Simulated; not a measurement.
## Charge state −1 of V_Al-O_N in AlN (P6_3mc)

How does the lattice of AlN (P6_3mc) respond to V_Al-O_N at charge −1, and which states lie at the filling edge? The model is a cell of 96 host atoms with 1 site emptied and 1 O put on a site of the host.

Calculated with an electronic-structure code; plane-wave PAW DFT, PBE; relaxation and single points of a defect supercell at fixed charge in a uniform background.

### 1. The starting structure

The cell holds 95 atoms: 47 Al, 47 N and 1 O. Its edges and angles: a = 10.843 Å, b = 10.843 Å, c = 10.036 Å, α = 90.0°, β = 90.0°, γ = 120.0°. It derives from AlN (space group P6_3mc). Nearest the centre at fractional (0.667, 0.667, 0.498): N83 at 1.90 Å, N82 at 1.90 Å, O81 at 1.90 Å, N91 at 1.92 Å, Al75 at 3.09 Å, Al73 at 3.09 Å, Al74 at 3.09 Å, Al86 at 3.09 Å. The cell carries charge −1.

Known beforehand: the electronic dielectric constant, (4.48, 4.48, 4.70), and the static one, (8.29, 8.29, 9.84), from a response run on this crystal (DFPT, PBE) at that run's own cell.

The cell's shortest repeat is 10.0 Å.

The total moment is held at 1 μB.

### 2. Relaxation, PBE

Each atom starts 0.05 Å or so off its site in a random direction: a symmetric start keeps its symmetry, and would miss off-centre moves and Jahn–Teller distortions. Forces are taken at the zone centre alone. The cell holds 1 electron more than the neutral one, with a uniform background that keeps it neutral on the whole. The electron count is odd, so at least one spin is unpaired; this run locks the moment at 1 μB.

qm1_M1.relax_smeared/input.yaml reads:

```yaml
crystal:
  lattice:
    - [4.69533932, 2.71085542, 0.0]
    - [-4.69533932, 2.71085542, 0.0]
    - [0.0, 0.0, 5.01798041]
  atoms:
    - { symbol: Al, position: [0.0, 0.33333333, 0.49722245] }
    - { symbol: Al, position: [0.33333333, 0.0, 0.49722245] }
    - { symbol: Al, position: [0.66666667, 0.66666667, 0.49722245] }
    - { symbol: Al, position: [0.0, 0.66666667, 0.99722245] }
    - { symbol: Al, position: [0.33333333, 0.33333333, 0.99722245] }
    - { symbol: Al, position: [0.66666667, 0.0, 0.99722245] }
    - { symbol: "N", position: [0.0, 0.66666667, 0.37877755] }
    - { symbol: "N", position: [0.33333333, 0.33333333, 0.37877755] }
    - { symbol: "N", position: [0.66666667, 0.0, 0.37877755] }
    - { symbol: "N", position: [0.0, 0.33333333, 0.87877755] }
    - { symbol: "N", position: [0.33333333, 0.0, 0.87877755] }
    - { symbol: "N", position: [0.66666667, 0.66666667, 0.87877755] }
  supercell: [2, 2, 2]
  defects: [{ vacancy: 76 }, { substitution: { at: 81, symbol: O } }]
total_charge: -1
basis:
  ecutwfc: 500
  xc_grid: 2
hamiltonian:
  xc: pbe
kpoints:
  mp_grid: { grid: [1, 1, 1] }
magnetization:
  spin_polarized: true
  initial_magnetization: 1
  spin_locking: { lock_magnetization: hard }
scf:
  occupations: { method: fermi_dirac, width: 0.01 }
  max_iter: 80
output:
  forces: true
  charged_corrections:
    epsilon: [4.48, 4.48, 4.7]
    static_epsilon: [8.29, 8.29, 9.84]
    defect_position: [0.666667, 0.666667, 0.4985]
relax:
  f_tol: 0.01
  max_steps: 80
  random_displacement: { amplitude: 0.05, seed: 7 }
checkpoint:
  write: "../qm1_M1.relax_smeared.run"
  compress: false
  write_wavefunctions: true
  write_every: 100000
```

The run is started by

```sh
> dft run input.yaml --threads 4 --pin off --max-ram 7536MiB --backend cpu --events-out ev --progress --plain --runs-dir out
```

Numbers of over 12 decimals in the logs are rounded to 6 here.

Log:

```text
[... repeated set-up lines and file paths are left out, and long positions are rounded to six places ...]
Engine: dft, x86_64-unknown-linux-gnu
Pseudopotentials: kind: paw
Pseudopotential: Al, paw, valence charge 3, recommended cutoff 420 eV (normal), Al.paw
Pseudopotential: N, paw, valence charge 5, recommended cutoff 420 eV (normal), N.paw
Pseudopotential: O, paw, valence charge 6, recommended cutoff 420 eV (normal), O.paw
Functional definition: PBE
  parameter kappa = 0.804
  parameter beta = 0.066725
  exchange = pbe_x(kappa = kappa, mu = beta*pi^2/3)
  correlation = pbe_c(beta = beta)
Crystal: 95 atoms, lattice volume = 1021.933 Å³
Basis set: ecut = 500 eV, 25969 PW (Γ), exchange–correlation on 160×160×150 points (8 copies of the dense FFT grid, shifted against one another)
Bands: 287, of which v1, the nominal top of the filled ones, is band 192 counted from 1 (191 counted from 0)
Symmetry: 1 space group operations
k-points: 1
Non-local potential: Al, projectors of the file, l = 0: 2, l = 1: 2, l = 2: 1
Non-local potential: N, projectors of the file, l = 0: 2, l = 1: 2, l = 2: 1
Non-local potential: O, projectors of the file, l = 0: 2, l = 1: 2, l = 2: 1
PAW form: soft (Blöchl's): semilocal exchange-correlation on the pseudo side does not see the compensation charge
PAW one-centre angular grid: Al, 110 points (default); XC on 64 Gauss nodes
PAW one-centre angular grid: N, 110 points (default); XC on 64 Gauss nodes
PAW one-centre angular grid: O, 110 points (default); XC on 64 Gauss nodes
Initial density: superposition of atomic densities (chi_scale 0.1, normalization cell, long waves kept (reshape's long-wave potential 0.36 eV rms))
Starting moments: Σ|m| = 1 μB on 95 of 95 sites
Initial wavefunctions: pseudopotential atomic-orbital guess
Functional: x = pbe(κ = 0.804, μ = 0.219515), c = pbe(β = 0.066725)
SCF iter   1: F=—  HF=-44056.747245 eV  |F-HF|=—  |Δ(HF+E_count)|=         —  Δρ=7.01e-2 (↑6.67e-2 ↓7.01e-2)  dr2=2.41e2  dr2_m=7.22e-1  M=1.000 μB ∫|m|=1.021 μB  β_m=0.30  ethr=3.10e-3  ⟨swp⟩=6.0  Hψ=2496  notcnv=0  defer=61
preconditioner: auto → Resta (q_TF=auto, 2.317 Å⁻¹)  ε∞=3.7  [insulator: Δε(μ)=0.616 eV  Ē_g=13.923 eV  σ=0.010 eV  W_gap=1.00  n_scr=210 (ndim 8)  ℏωp=22.7 eV  f_vac=0.000  D(μ)=0.00/eV (n_scr^D=0)  ε∞_Penn≈3.7]
spin=Collinear: Resta preconditioning applied to the charge; magnetization (m = ρ↑ − ρ↓) channel mixes plain (no charge-response kernel on spin).
SCF iter   2: F=—  HF=-44005.099090 eV  |F-HF|=—  |Δ(HF+E_count)|=    5.16e1  Δρ=3.37e-2 (↑3.17e-2 ↓3.37e-2)  dr2=5.25e1  dr2_m=3.19e-1  M=1.000 μB ∫|m|=1.042 μB  β_m=0.40  ethr=3.10e-3  ⟨swp⟩=3.0  Hψ=1078  notcnv=0  defer=174
SCF iter   3: F=—  HF=-43992.943775 eV  |F-HF|=—  |Δ(HF+E_count)|=    1.22e1  Δρ=2.12e-2 (↑1.65e-2 ↓2.12e-2)  dr2=1.17e1  dr2_m=3.67e-1  M=1.000 μB ∫|m|=1.082 μB  β_m=0.43  ethr=3.10e-3  ⟨swp⟩=2.5  Hψ=1066  notcnv=0  defer=172
SCF iter   4: F=—  HF=-43992.026662 eV  |F-HF|=—  |Δ(HF+E_count)|=   9.17e-1  Δρ=1.32e-2 (↑1.00e-2 ↓1.32e-2)  dr2=4.42e0  dr2_m=1.15e-1  M=1.000 μB ∫|m|=1.088 μB  β_m=0.47  ethr=3.06e-3  ⟨swp⟩=2.0  Hψ=973  notcnv=0  defer=172
SCF iter   5: F=—  HF=-43991.571993 eV  |F-HF|=—  |Δ(HF+E_count)|=   4.55e-1  Δρ=9.06e-3 (↑4.63e-3 ↓9.06e-3)  dr2=1.84e0  dr2_m=1.15e-1  M=1.000 μB ∫|m|=1.111 μB  β_m=0.45  ethr=1.15e-3  ⟨swp⟩=2.5  Hψ=805  notcnv=0  defer=172
SCF iter   6: F=—  HF=-43991.783220 eV  |F-HF|=—  |Δ(HF+E_count)|=   2.11e-1  Δρ=1.10e-2 (↑2.15e-3 ↓1.10e-2)  dr2=2.68e0  dr2_m=2.27e-1  M=1.000 μB ∫|m|=1.133 μB  β_m=0.33  ethr=4.81e-4  ⟨swp⟩=2.0  Hψ=970  notcnv=0  defer=172
SCF iter   7: F=—  HF=-43991.621283 eV  |F-HF|=—  |Δ(HF+E_count)|=   1.62e-1  Δρ=7.77e-3 (↑1.11e-3 ↓7.77e-3)  dr2=1.18e0  dr2_m=1.31e-1  M=1.000 μB ∫|m|=1.124 μB  β_m=0.63  ethr=4.81e-4  ⟨swp⟩=2.0  Hψ=555  notcnv=0  defer=172
SCF iter   8: F=—  HF=-43991.571996 eV  |F-HF|=—  |Δ(HF+E_count)|=   4.93e-2  Δρ=4.73e-3 (↑4.92e-4 ↓4.73e-3)  dr2=4.09e-1  dr2_m=5.32e-2  M=1.000 μB ∫|m|=1.110 μB  β_m=0.72  ethr=3.08e-4  ⟨swp⟩=2.0  Hψ=668  notcnv=0  defer=172
SCF iter   9: F=—  HF=-43991.569238 eV  |F-HF|=—  |Δ(HF+E_count)|=   2.76e-3  Δρ=3.99e-3 (↑3.65e-4 ↓3.99e-3)  dr2=2.71e-1  dr2_m=3.81e-2  M=1.000 μB ∫|m|=1.092 μB  β_m=0.56  ethr=1.07e-4  ⟨swp⟩=2.0  Hψ=563  notcnv=0  defer=172
SCF iter  10: F=—  HF=-43991.566261 eV  |F-HF|=—  |Δ(HF+E_count)|=   2.98e-3  Δρ=1.80e-3 (↑2.07e-4 ↓1.80e-3)  dr2=5.54e-2  dr2_m=7.52e-3  M=1.000 μB ∫|m|=1.088 μB  β_m=0.77  ethr=7.06e-5  ⟨swp⟩=1.0  Hψ=402  notcnv=0  defer=172
SCF iter  11: F=—  HF=-43991.565948 eV  |F-HF|=—  |Δ(HF+E_count)|=   3.13e-4  Δρ=8.01e-4 (↑9.68e-5 ↓8.01e-4)  dr2=1.13e-2  dr2_m=1.49e-3  M=1.000 μB ∫|m|=1.088 μB  β_m=0.72  ethr=1.45e-5  ⟨swp⟩=1.0  Hψ=402  notcnv=0  defer=172
SCF iter  12: F=—  HF=-43991.565807 eV  |F-HF|=—  |Δ(HF+E_count)|=   1.41e-4  Δρ=3.96e-4 (↑1.65e-5 ↓3.96e-4)  dr2=2.76e-3  dr2_m=3.61e-4  M=1.000 μB ∫|m|=1.089 μB  β_m=0.70  ethr=2.95e-6  ⟨swp⟩=1.0  Hψ=532  notcnv=0  defer=172
SCF iter  13: F=—  HF=-43991.565903 eV  |F-HF|=—  |Δ(HF+E_count)|=   9.57e-5  Δρ=5.61e-4 (↑1.73e-5 ↓5.61e-4)  dr2=5.77e-3  dr2_m=7.10e-4  M=1.000 μB ∫|m|=1.090 μB  β_m=0.45  ethr=7.21e-7  ⟨swp⟩=2.0  Hψ=554  notcnv=0  defer=172
SCF iter  14: F=—  HF=-43991.565799 eV  |F-HF|=—  |Δ(HF+E_count)|=   1.04e-4  Δρ=2.35e-4 (↑8.48e-6 ↓2.35e-4)  dr2=1.02e-3  dr2_m=1.25e-4  M=1.000 μB ∫|m|=1.089 μB  β_m=0.72  ethr=7.21e-7  ⟨swp⟩=1.5  Hψ=403  notcnv=0  defer=172
SCF iter  15: F=—  HF=-43991.565999 eV  |F-HF|=—  |Δ(HF+E_count)|=   2.00e-4  Δρ=4.13e-5 (↑4.93e-6 ↓4.13e-5)  dr2=3.28e-5  dr2_m=3.66e-6  M=1.000 μB ∫|m|=1.089 μB  β_m=0.56  ethr=2.66e-7  ⟨swp⟩=1.5  Hψ=489  notcnv=0  defer=172
SCF iter  16: F=—  HF=-43991.565998 eV  |F-HF|=—  |Δ(HF+E_count)|=   4.41e-7  Δρ=4.37e-6 (↑1.37e-6 ↓4.37e-6)  dr2=3.73e-7  dr2_m=3.72e-8  M=1.000 μB ∫|m|=1.089 μB  β_m=0.64  ethr=6.53e-10  ⟨swp⟩=2.5  Hψ=1370  notcnv=0
SCF iter  17: F=—  HF=-43991.565998 eV  |F-HF|=—  |Δ(HF+E_count)|=  6.11e-10  Δρ=3.46e-6 (↑4.39e-7 ↓3.46e-6)  dr2=2.14e-7  dr2_m=2.72e-8  M=1.000 μB ∫|m|=1.089 μB  β_m=0.65  ethr=9.73e-11  ⟨swp⟩=2.0  Hψ=965  notcnv=0
SCF iter  18: F=-43991.565998 eV  HF=-43991.565998 eV  |F-HF|=3.70e-9  |Δ(HF+E_count)|=   1.00e-9  Δρ=5.40e-7 (↑1.87e-7 ↓5.40e-7)  dr2=5.52e-9  dr2_m=7.01e-10  M=1.000 μB ∫|m|=1.089 μB  ethr=5.60e-11  ⟨swp⟩=2.0  Hψ=738  notcnv=0
SCF 1 converged in 18 iterations: F = -43991.565998 eV  dr2 = 5.52e-9
  greatest PAW one-centre occupation: 0.862 electrons in one spin orbital (limit 2), on the O atom at site 80 (counted from 0), in its partial waves of l = 0
[...]
SCF iter   5: F=—  HF=-43995.540272 eV  |F-HF|=—  |Δ(HF+E_count)|=   4.91e-5  Δρ=2.98e-5 (↑2.15e-5 ↓2.98e-5)  dr2=4.79e-5  dr2_m=1.41e-6  M=1.000 μB ∫|m|=1.083 μB  β_m=0.47  ethr=1.30e-7  ⟨swp⟩=2.0  Hψ=696  notcnv=0  defer=172
SCF iter   6: F=—  HF=-43995.540475 eV  |F-HF|=—  |Δ(HF+E_count)|=   2.03e-4  Δρ=2.35e-5 (↑7.59e-6 ↓2.35e-5)  dr2=1.71e-5  dr2_m=1.22e-6  M=1.000 μB ∫|m|=1.083 μB  β_m=0.73  ethr=1.25e-8  ⟨swp⟩=2.0  Hψ=696  notcnv=0  defer=172
SCF iter   7: F=—  HF=-43995.540475 eV  |F-HF|=—  |Δ(HF+E_count)|=   6.10e-7  Δρ=5.29e-5 (↑4.46e-6 ↓5.29e-5)  dr2=5.46e-5  dr2_m=6.64e-6  M=1.000 μB ∫|m|=1.083 μB  β_m=0.87  ethr=4.46e-9  ⟨swp⟩=2.0  Hψ=405  notcnv=0  defer=172  recentre
SCF iter   8: F=—  HF=-43995.540474 eV  |F-HF|=—  |Δ(HF+E_count)|=   6.03e-7  Δρ=5.25e-5 (↑2.46e-6 ↓5.25e-5)  dr2=6.04e-5  dr2_m=6.22e-6  M=1.000 μB ∫|m|=1.083 μB  β_m=0.70  ethr=4.46e-9  ⟨swp⟩=2.0  Hψ=550  notcnv=0  defer=172
SCF iter   9: F=—  HF=-43995.540473 eV  |F-HF|=—  |Δ(HF+E_count)|=   1.27e-6  Δρ=1.17e-5 (↑1.41e-6 ↓1.17e-5)  dr2=2.30e-6  dr2_m=3.46e-7  M=1.000 μB ∫|m|=1.083 μB  β_m=0.85  ethr=4.46e-9  ⟨swp⟩=1.5  Hψ=547  notcnv=0  defer=172
SCF iter  10: F=—  HF=-43995.540473 eV  |F-HF|=—  |Δ(HF+E_count)|=   5.41e-9  Δρ=1.81e-5 (↑9.14e-7 ↓1.81e-5)  dr2=6.22e-6  dr2_m=7.75e-7  M=1.000 μB ∫|m|=1.083 μB  β_m=0.92  ethr=6.00e-10  ⟨swp⟩=1.5  Hψ=547  notcnv=0  defer=172  recentre
SCF iter  11: F=—  HF=-43995.540473 eV  |F-HF|=—  |Δ(HF+E_count)|=   1.03e-7  Δρ=2.28e-6 (↑1.35e-6 ↓2.28e-6)  dr2=1.63e-7  dr2_m=7.52e-9  M=1.000 μB ∫|m|=1.083 μB  β_m=0.75  ethr=6.00e-10  ⟨swp⟩=1.5  Hψ=547  notcnv=0  defer=172
iter 12 did not close the SCF: its close was put off for a magnetic moment that had not settled (scf_convergence_deferred on its scf_iter line)
SCF iter  12: F=-43995.540473 eV  HF=-43995.540473 eV  |F-HF|=5.46e-8  |Δ(HF+E_count)|=   2.30e-8  Δρ=1.57e-6 (↑2.25e-7 ↓1.57e-6)  dr2=6.65e-8  dr2_m=5.42e-9  M=1.000 μB ∫|m|=1.083 μB  β_m=0.76  ethr=2.61e-11  ⟨swp⟩=3.0  Hψ=1348  notcnv=0
SCF iter  13: F=—  HF=-43995.540473 eV  |F-HF|=—  |Δ(HF+E_count)|=  5.53e-10  Δρ=3.08e-6 (↑2.12e-7 ↓3.08e-6)  dr2=1.94e-7  dr2_m=2.10e-8  M=1.000 μB ∫|m|=1.083 μB  β_m=0.50  ethr=1.74e-11  ⟨swp⟩=1.5  Hψ=548  notcnv=0  defer=172  recentre
iter 14 did not close the SCF: its close was put off for a magnetic moment that had not settled (scf_convergence_deferred on its scf_iter line)
SCF iter  14: F=-43995.540473 eV  HF=-43995.540473 eV  |F-HF|=1.19e-8  |Δ(HF+E_count)|=   2.90e-9  Δρ=8.43e-7 (↑1.25e-7 ↓8.43e-7)  dr2=1.54e-8  dr2_m=1.65e-9  M=1.000 μB ∫|m|=1.083 μB  β_m=0.50  ethr=1.74e-11  ⟨swp⟩=1.0  Hψ=986  notcnv=0
SCF iter  15: F=-43995.540473 eV  HF=-43995.540473 eV  |F-HF|=8.15e-10  |Δ(HF+E_count)|=  4.22e-10  Δρ=1.56e-7 (↑6.22e-8 ↓1.56e-7)  dr2=1.12e-9  dr2_m=5.19e-11  M=1.000 μB ∫|m|=1.083 μB  ethr=4.02e-12  ⟨swp⟩=1.0  Hψ=987  notcnv=0
SCF 9 converged in 15 iterations: F = -43995.540473 eV  dr2 = 1.12e-9
relax step   9: F+E_penalty+E_count = -43995.54047285 eV  Δ(F+E_penalty+E_count) = -1.396e-4 eV  max|allowed force component| = 6.069e-3 eV/Å  Δτ_max = 0.0045 Å  (15 SCF iters, accepted)
NSCF: frozen V_eff on 1 k-points
the band table was solved once a step of the walk had ended and its energy, with any forces and stress, was formed, with the checks that follow a solve (2840 applications of the Hamiltonian). They found nothing against the state; [...]
SCF converged after 15 iterations
Stability checked in part: among states of this total moment the steps that led to this state did not find it unstable. No probe was made; neither looks for a lower state of another moment (fixed_total_moment; see scf.lower_state_search)
Magnetization: 1.0000 μB (192.0000 up, 191.0000 down)
Absolute magnetization: 1.0851 μB (∫|ρ↑−ρ↓|, with the PAW one-centre terms)
Spin contamination: 0.0036 ħ² per cell (⟨S²⟩ above its minimum at these occupations)
Per-site moments (μB) at R_I (Å): [(-2.6871629885222937e-5, 0.783119), (-5.31573943795715e-6, 0.783154), (1.6201230450995956e-5, 0.780707), [... 92 left out ...]
Free energy (F): -43995.540473 eV
Harris-Foulkes:  -43995.540473 eV  (|F-HF|=8.15e-10)
Internal energy: -43995.526986 eV  (E = F + TS)
E sigma→0 (E₀):  -43995.533730 eV
Entropy (-TS):   -0.013487 eV (-0.142 meV/atom)
Fermi energy:    7.783612 (↑ 9.056149, ↓ 7.783612) eV
--- Per-component energies (eV) ---
  E_band       = 584.938995
  E_kinetic    = 7642.881215
  E_local      = -11217.738569  (includes V_loc(G=0)·N_el)
  E_nonlocal   = 2653.570953
  E_hartree    = 3898.005270
  E_xc         = -4856.089565
  E_vxc        = -5162.962452  (∫ρ·V_xc dr)
  E_paw        = -28128.428320  (= ΣΔE_a)
  E_vpaw       = -1126.824537  (= ΣTr[D̂ρ^β])
  E_aug_tail   = 0.001837  (compensation charges beyond the density's cutoff)
  E_ewald      = -13987.729806
  E_smearing   = -0.013487  (= −TS)
  E_closure    = -0.000000  (closes the sum)
  E_deformation_potential = -16.596385  (in the stress; not in F)
  Σ components = -43995.540473   (vs F -43995.540473, Δ=0.00e0)
--- Forces (eV/Å), atoms counted from 1 ---
  atom   1  Al     0.00027451     0.00009354     0.00078688
  atom   2  Al    -0.00019810     0.00030079     0.00051071
  [... 70 atoms left out ...]
  atom  73  Al    -0.00133623    -0.00053702     0.00140653
  atom  74  Al    -0.00074827    -0.00006946    -0.00206041
  atom  75  Al    -0.00072331     0.00072169     0.00154865
  [... 5 atoms left out ...]
  atom  81  O      0.00143611     0.00075001    -0.00067321
  atom  82  N     -0.00101267    -0.00048754     0.00090751
  atom  83  N     -0.00081925    -0.00028653    -0.00011826
  atom  84  Al    -0.00372044    -0.00220727    -0.00009396
  atom  85  Al     0.00268444    -0.00106238     0.00090287
  atom  86  Al     0.00044952     0.00354704     0.00052604
  [... 4 atoms left out ...]
  atom  91  N      0.00261212     0.00043248    -0.00606863
  [... 4 atoms left out ...]
  max |Σ_I F_I| component: 4.27e-5 eV/Å
--- Charged-cell corrections in eV (Makov–Payne, q = -1.000 e, ε = [8.290, 8.290, 9.840]) ---
  F (periodic)     = -43995.540473  (uncorrected; the corrections below are reported, never added to it)
  E_corr1          = +0.232360  (monopole, q²α_M/2ε̄L, of the cell on which ε is isotropic)
  F Makov-Payne    = -43995.308113  (F + E_corr1; no measured alignment; for a localised charge, not one spread in a band: unchecked)
  no potential alignment in this run, which stands beside a crystal: run the host's input off dft write-host-input, and read the two finished runs by dft place-levels (neither reads a slab, a wire or a sheet, whose cell leaves a vacuum)
--- Band table (eV) ---
  k-point 0 ↑: bands = ["-11.2535", "-8.2945", "-7.4784", "-7.4585", [... 279 left out ...] "16.9069", "17.0900", "17.2069", "17.3162"]
  k-point 0 ↓: bands = ["-11.2534", "-8.2874", "-7.4758", "-7.4563", [... 279 left out ...] "16.9152", "17.1055", "17.2220", "17.3260"]
--- Relaxed structure (9 steps of the walk, 7 accepted, 0 SCFs on fresh bases) ---
  F+E_penalty+E_count = -43995.54047285 eV   max|allowed force component| = 6.069e-3 eV/Å
  atoms:
    - { symbol: Al, position: [-0.001022, 0.165354, 0.249425] }
    - { symbol: Al, position: [0.165699, -0.001378, 0.249495] }
    [... 70 atoms left out ...]
    - { symbol: Al, position: [0.500240, 0.666215, 0.246350] }
    - { symbol: Al, position: [0.666875, 0.500503, 0.249788] }
    - { symbol: Al, position: [0.832573, 0.831913, 0.249755] }
    [... 5 atoms left out ...]
    - { symbol: O, position: [0.475139, 0.666222, 0.428736] }
    - { symbol: N, position: [0.666803, 0.481995, 0.432762] }
    - { symbol: N, position: [0.851041, 0.850460, 0.432771] }
    - { symbol: Al, position: [0.501804, 0.666227, 0.749962] }
    - { symbol: Al, position: [0.667090, 0.500766, 0.746942] }
    - { symbol: Al, position: [0.832554, 0.831689, 0.746966] }
    [... 4 atoms left out ...]
    - { symbol: N, position: [0.666551, 0.666240, 0.713441] }
    [... 4 atoms left out ...]
```

Wall time 93 s (4 threads of Intel Xeon 6975P-C (Granite Rapids), shared host); peak memory 2.4 GiB; 5.9 min of CPU time.

Step by step:

| step | energy less that of the first step (eV) | largest force component (eV/Å) |
| --- | --- | --- |
| 1 | 0.0000 | 2.5584 |
| 2 | -2.8891 | 1.2325 |
| 3 | -3.9492 | 0.2744 |
| 4 | -3.9422 | 0.3510 |
| 5 | -3.9739 | 0.0247 |
| 6 | -3.9743 | 0.0191 |
| 7 | -3.9743 | 0.0226 |
| 8 | -3.9740 | 0.0564 |
| 9 | -3.9745 | 0.0061 |

Relaxation steps 4, 8 were tried and not accepted.

The atoms that moved most (Å, from the sites as typed, ahead of the random displacement, the mean shift of all atoms taken out):

| atom | dx | dy | dz | length |
| --- | --- | --- | --- | --- |
| O81 | -0.233 | -0.135 | -0.107 | 0.290 |
| N91 | -0.001 | 0.000 | 0.242 | 0.242 |
| N83 | 0.002 | 0.191 | -0.066 | 0.203 |
| N82 | 0.166 | -0.094 | -0.066 | 0.202 |
| Al88 | 0.004 | 0.002 | -0.058 | 0.058 |
| N93 | -0.030 | -0.017 | 0.029 | 0.045 |
| N95 | 0.002 | 0.031 | 0.014 | 0.034 |
| N94 | 0.028 | -0.014 | 0.014 | 0.034 |

The largest force component ends at 0.0061 eV/Å, within the tolerance of 0.01 eV/Å. The energy fell by 3.97 eV, counted from the randomly displaced start.

The atoms nearest to the centre after the run:

| atom | distance (Å) |
| --- | --- |
| N83 | 2.102 |
| N82 | 2.109 |
| N91 | 2.157 |
| O81 | 2.189 |
| Al86 | 3.072 |
| Al75 | 3.075 |
| Al85 | 3.076 |
| Al74 | 3.079 |
| Al84 | 3.091 |
| Al73 | 3.107 |
| Al54 | 3.113 |
| N79 | 3.117 |
| Al28 | 3.118 |
| Al52 | 3.122 |
| Al77 | 3.122 |
| Al76 | 3.139 |

[end of part 1 of 2]

[Logs are printed without paths, hosts, clocks, repeated set-up lines and the standing remarks that a program may print on its own settings, such as how far it seeks lower states.]

[Hosts, paths, dates, database ids (printed as entryN), source tags and the programs' standing remarks are cut or masked in the printed files.]

[A defect's name tells the site on which it was built; relaxed atoms can leave that site.]

[For some hosts the program warned that the k-mesh of the response run may be too coarse for force constants and the static dielectric constant; such warnings are not shown here.]
